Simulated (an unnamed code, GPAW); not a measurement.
**Energy-loss spectra of Li3SI (model structure) at finite momentum**

What would EELS show for Li3SI (model structure) at finite q? The structure is a model built here, which may or may not match a known phase. It was built so: All Br replaced by I and O replaced by S in the Pm-3m structure of Li3BrO. The cell is first relaxed with the unnamed code.

Calculated with GPAW 26.7.0; DFT, LDA, plane-wave PAW (GPAW data sets), scalar-relativistic, RPA, finite momentum transfer.

Most raw output is cut from this account.

## (1) Set-up

The structure is cubic, space group Pm-3m (No. 221). The conventional cell has a = 4.427 Å, b = 4.427 Å, c = 4.427 Å, α = 90.00°, β = 90.00°, γ = 90.00°. Nearest to I lie 12 Li at 3.13 Å. Nearest to S lie 6 Li at 2.21 Å. Nearest to Li lie 2 S at 2.21 Å and 4 I at 3.13 Å and 8 Li at 3.13 Å. All Br replaced by I and O replaced by S in the Pm-3m structure of Li3BrO. Farther neighbours and most contacts between anions are not listed.

## (2) Relaxation

The structure was built or cut out here, so it is relaxed before any spectrum is computed.

This step: DFT, LDA, plane-wave PAW, default files, scalar-relativistic, relaxation (unnamed code).

The input, input.yaml:

```yaml
crystal:
  lattice:
    - [4.42744421, 0.0, 0.0]
    - [0.0, 4.42744421, 0.0]
    - [0.0, 0.0, 4.42744421]
  atoms:
    - { symbol: I, position: [0.5, 0.5, 0.5] }
    - { symbol: S, position: [0.0, 0.0, 0.0] }
    - { symbol: Li, position: [0.0, 0.0, 0.5] }
    - { symbol: Li, position: [0.0, 0.5, 0.0] }
    - { symbol: Li, position: [0.5, 0.0, 0.0] }
kpoints:
  mp_grid: { grid: [5, 5, 5] }
scf:
  occupations: { method: fermi_dirac, width: 0.05 }
hamiltonian:
  xc: lda
output:
  forces: true
  stress: true
relax:
  f_tol: 0.02
  max_steps: 50
  cell: {}
```

The run is started by

```console
$ dft run input.yaml --threads 1 --pin off --max-ram 4096MiB --backend cpu --events-out ev --progress --plain --runs-dir out
```

It took 5.5 s on 1 thread of Intel Xeon Platinum 8488C (Sapphire Rapids), shared host; peak memory 0.4 GiB.

Step by step:

```csv
step,energy less that of the first step (eV),largest force component (eV/Å),pressure (GPa),volume (Å³)
1,0.0000,0.0000,4.97,86.79
2,-0.1303,0.0000,1.78,93.17
3,-0.1548,0.0000,0.27,97.16
4,-0.1554,0.0000,0.02,97.91
5*,-0.1564,0.0000,0.01,97.91
```

Relaxation steps marked * repeat the geometry before them on a plane-wave basis chosen anew for their cell, so energy and pressure can jump there.

Forces are held to the 48 operations that the run works with; a distortion that breaks them can't arise in this run.

```csv
"conventional cell, symmetrised",before,after,change
a (Å),4.427,4.609,+4.1 %
b (Å),4.427,4.609,+4.1 %
c (Å),4.427,4.609,+4.1 %
volume (Å³/atom),17.36,19.58,+12.8 %
```

The relaxed structure:

```cif
data_structure
_symmetry_space_group_name_H-M 'P 1'
_symmetry_Int_Tables_number 1
_cell_length_a 4.6090
_cell_length_b 4.6090
_cell_length_c 4.6090
_cell_angle_alpha 90.000
_cell_angle_beta 90.000
_cell_angle_gamma 90.000
_cell_volume 97.91
loop_
_atom_site_label
_atom_site_type_symbol
_atom_site_fract_x
_atom_site_fract_y
_atom_site_fract_z
_atom_site_occupancy
I1 I 0.50000 0.50000 0.50000 1
S2 S 0.00000 0.00000 0.00000 1
Li3 Li 0.00000 0.00000 0.50000 1
Li4 Li 0.00000 0.50000 0.00000 1
Li5 Li 0.50000 0.00000 0.00000 1
```

The relaxation ends with a pressure of 0.01 GPa.

## (3) Ground state

The self-consistent density comes first; it also tells whether there is a gap, which decides the occupations and the need for a Drude term.

This step: DFT, LDA, plane-wave PAW (GPAW data sets), scalar-relativistic, ground state (GPAW 26.7.0).

The input, gs.py:

```python
from ase import Atoms
from ase.dft.bandgap import bandgap
from gpaw import GPAW, PW, FermiDirac

atoms = Atoms(['I', 'S', 'Li', 'Li', 'Li'],
              cell=[[4.608989248900, 0.000000000000, 0.000000000000],
                    [0.000000000000, 4.608989248900, 0.000000000000],
                    [0.000000000000, 0.000000000000, 4.608989248900]],
              scaled_positions=[[0.500000000000, 0.500000000000, 0.500000000000],
                                [0.000000000000, 1.000000000000, 0.000000000000],
                                [1.000000000000, 1.000000000000, 0.500000000000],
                                [1.000000000000, 0.500000000000, 0.000000000000],
                                [0.500000000000, 0.000000000000, 0.000000000000]],
              pbc=[True, True, True])
atoms.calc = GPAW(mode=PW(500), xc='LDA', kpts={'size': (5, 5, 5), 'gamma': True},
                  occupations=FermiDirac(0.05), maxiter=150, txt='gs.txt')
print('energy (eV)', atoms.get_potential_energy())
print('Fermi level (eV)', atoms.calc.get_fermi_level())
print('valence electrons', atoms.calc.get_number_of_electrons())
print('gap (eV)', bandgap(atoms.calc, output=None)[0])
print('direct gap (eV)', bandgap(atoms.calc, direct=True, output=None)[0])
atoms.calc.write('gs.gpw')
```

The run is started by

```console
$ OMP_NUM_THREADS=1 python gs.py
```

Read-outs, printed or worked out from the files:

```
energy                 : -19.08 eV
Fermi energy           : 3.863 eV
gap on the k-mesh      : 3.539 eV
direct gap on the mesh : 3.539 eV
electrons              : 16
```

There is a gap, 3.54 eV on this mesh (points off the mesh can give less).

## (4) Bands for the response

At the fixed density, many empty bands are solved on the mesh of the response, since the spectrum sums over them.

This step: DFT, LDA, plane-wave PAW (GPAW data sets), scalar-relativistic, bands at fixed density (GPAW 26.7.0).

The input, nscf.py:

```python
from ase.dft.bandgap import bandgap
from gpaw import GPAW, FermiDirac

calc = GPAW('gs.gpw').fixed_density(kpts={'size': (6, 6, 6), 'gamma': True}, nbands=47, convergence={'bands': 41},
                                    occupations=FermiDirac(0.001), txt='nscf.txt')
print('gap (eV)', bandgap(calc, output=None)[0])
print('direct gap (eV)', bandgap(calc, direct=True, output=None)[0])
print('top band over the Fermi level (eV)', min(calc.get_eigenvalues(kpt=k)[40] for k in range(len(calc.get_ibz_k_points()))) - calc.get_fermi_level())
calc.write('full.gpw', mode='all')
```

The run is started by

```console
$ OMP_NUM_THREADS=1 python nscf.py
```

Read-outs, printed or worked out from the files:

- gap on the k-mesh: 3.223 eV
- direct gap on the mesh: 3.223 eV

## (5) Loss at finite momentum

The inverse dielectric function at finite momentum is what electrons and inelastic X-rays measure.

This step: DFT, LDA, plane-wave PAW (GPAW data sets), scalar-relativistic, RPA, finite momentum transfer (GPAW 26.7.0).

The input, eels.py:

```python
import numpy as np
from gpaw.response.df import DielectricFunction

df = DielectricFunction('full.gpw', frequencies={'type': 'nonlinear', 'domega0': 0.03, 'omega2': 8},
                        ecut=80,
                        eta=0.05,
                        nbands=41,
                        txt='df.txt')
for i, q_c in enumerate([[0.0000000000, 0.0000000000, 0.1666666667], [0.0000000000, 0.0000000000, 0.3333333333], [0.0000000000, 0.0000000000, 0.5000000000], [0.0000000000, 0.0000000000, 0.6666666667], [0.0000000000, 0.0000000000, 1.0000000000]]):
    df.get_eels_spectrum(xc='RPA', q_c=np.array(q_c), filename=f'eels_{i}.csv')
```

The run is started by

```console
$ OMP_NUM_THREADS=1 python eels.py
```

Numbers from this step:

- centre of weight of the strongest loss peak in the window: 16.01 eV

The loss function −Im 1/ε(q,E) has structure finer than the step of the table below, so its rows give means over 1 eV, whole bins alone (the curve runs from 0 to 21.3 eV). Peaks (eV: height): q = 0.23 Å⁻¹ 13.6: 1.23, 15.8: 2.16, 16.9: 1.89, 18.7: 1.24; q = 0.45 Å⁻¹ 15.1: 1.93, 16.3: 1.62, 17.2: 1.53, 17.6: 1.43; q = 0.68 Å⁻¹ 17.8: 1.33, 18.3: 1.38, 19.3: 1.21, 20.4: 1.31; q = 0.91 Å⁻¹ 14.5: 1.01, 18.2: 1.27, 19.4: 1.13, 20.6: 1.21.

The momentum lies along (0.00, 0.00, 1.00); shown as far as the bands summed reach, 21 eV; sum at mesh points, not converged in k. Table of loss function −Im 1/ε(q,E) by energy loss; means over each step:

```csv
energy loss (eV),q = 0.23 Å⁻¹,q = 0.45 Å⁻¹,q = 0.68 Å⁻¹,q = 0.91 Å⁻¹
1,5.0e-4,4.6e-4,4.0e-4,3.5e-4
2,0.00114,0.00101,8.8e-4,7.6e-4
3,0.00488,0.00202,0.00159,0.00138
4,0.0237,0.0191,0.00878,0.00725
5,0.0693,0.0618,0.0536,0.0337
6,0.151,0.110,0.0741,0.0723
7,0.208,0.191,0.174,0.144
8,0.306,0.285,0.253,0.212
9,0.419,0.380,0.401,0.404
10,0.442,0.510,0.480,0.479
11,0.596,0.616,0.683,0.592
12,0.710,0.708,0.662,0.688
13,0.931,0.862,0.758,0.593
14,0.985,0.936,0.913,0.782
15,1.63,1.43,0.992,0.735
16,1.74,1.34,0.978,0.648
17,1.54,1.32,0.968,0.727
18,1.13,1.18,1.23,1.06
19,1.03,1.02,1.00,0.929
20,0.974,1.11,1.07,0.942
```

## (6) Summary of results

| Item | Value |
| --- | --- |
| centre of weight of the strongest loss peak in the window (loss at finite momentum, q = 0.23 per Å) | 16.0 eV |

What this shows: At q = 0.23 Å⁻¹ the loss function has distinct maxima near 13.6 eV, 15.8 eV, 16.8 eV and 18.8 eV. Heights and fine structure depend on the k-mesh and the broadening typed. Spin-orbit coupling is left out although heavy atoms are present. The window ends at 21 eV, and stronger loss can lie above it. Excitons are missing, and the LDA gap shifts the onset of loss.

[Machine, clock and banner lines and Python warnings are left out of the logs.]

[Logs are printed without paths, hosts, clocks, repeated set-up lines and the standing remarks that a program may print on its own settings, such as how far it seeks lower states.]

[Hosts, paths, dates, database ids (printed as entryN), source tags and the programs' standing remarks are cut or masked in the printed files.]
